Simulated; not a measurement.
The system is CrIn4, space group Im-3m.

It takes space group Im-3m (No. 229, cubic). Conventional cell: a = 6.249 Å, b = 6.249 Å, c = 6.249 Å, α = 90.00°, β = 90.00°, γ = 90.00°. Nearest to Cr lie 8 In at 2.71 Å. Nearest to In lie 2 Cr at 2.71 Å. Relaxed from a cell built as: invented: MnGa4 (Im-3m) with In for Ga, Cr for Mn. Farther neighbours are not listed.

```
Cr In
1.0
    -3.12460    3.12460    3.12460
     3.12460   -3.12460    3.12460
     6.24920    6.24920   -6.24920
Cr In
2 8
Direct
  0.00000 0.00000 0.00000
  0.00000 0.00000 0.50000
  0.00000 0.00000 0.25000
  0.00000 0.00000 0.75000
  0.00000 0.50000 0.00000
  0.00000 0.50000 0.50000
  0.50000 0.00000 0.00000
  0.50000 0.00000 0.50000
  0.50000 0.50000 0.25000
  0.50000 0.50000 0.75000
```

Computed with an electronic-structure code: PBE; plane-wave spin-polarised DFT, collinear, default PAW files, self-consistent single point. Settings: cutoff 420 eV, 8×8×4 k-mesh, Fermi-Dirac occupations, smearing width 0.15 eV, search for lower states off, initial order antiferro q=(0,0,1/2) +-, supercell matrix ([1, 0, 0], [0, 1, 0], [0, 0, 2]), start orbitals atoms, starting moments 2.5 -2.5 0 0 0 0 0 0 0 0 μB. Functional: PBE. The program's own search for lower states was off in the run that this rests on. The compound is invented; its stability against other structures was not tested.

Give the site moment at this level of theory.

Opposed moments of equal size cancel, so the cell has no net moment. Symmetry leaves 3 kinds of site among the 10 atoms, and equivalent atoms carry values of equal size. Of the site moment by atom, the largest in size is 1.38 μB, on Cr1.

Site moment by atom:

```csv
atom,site moment (μB)
Cr1,1.38
Cr2,-1.38
In3,0.00
In4,0.00
In5,-0.04
In6,0.04
In7,-0.04
In8,0.04
In9,0.00
In10,0.00
```

Cost of the run (SCF, PBE, spin-polarised, CrIn4, 10 atoms, k-mesh 8×8×4, cutoff 420 eV): 2.3 min of wall time on 2 threads of Arm Neoverse V1, shared host.

[Logs and program files are shortened in this print: banners, set-up blocks, solver, clock and traceback lines can be left out without a mark of their own.]

[Logs are printed without paths, hosts, clocks, repeated set-up lines and the standing remarks that a program may print on its own settings, such as how far it seeks lower states.]

[Hosts, paths, dates, database ids (printed as entryN), source tags and the programs' standing remarks are cut or masked in the printed files.]

[Where a cell is said to come from a database of computed structures, the database is the Materials Project.]
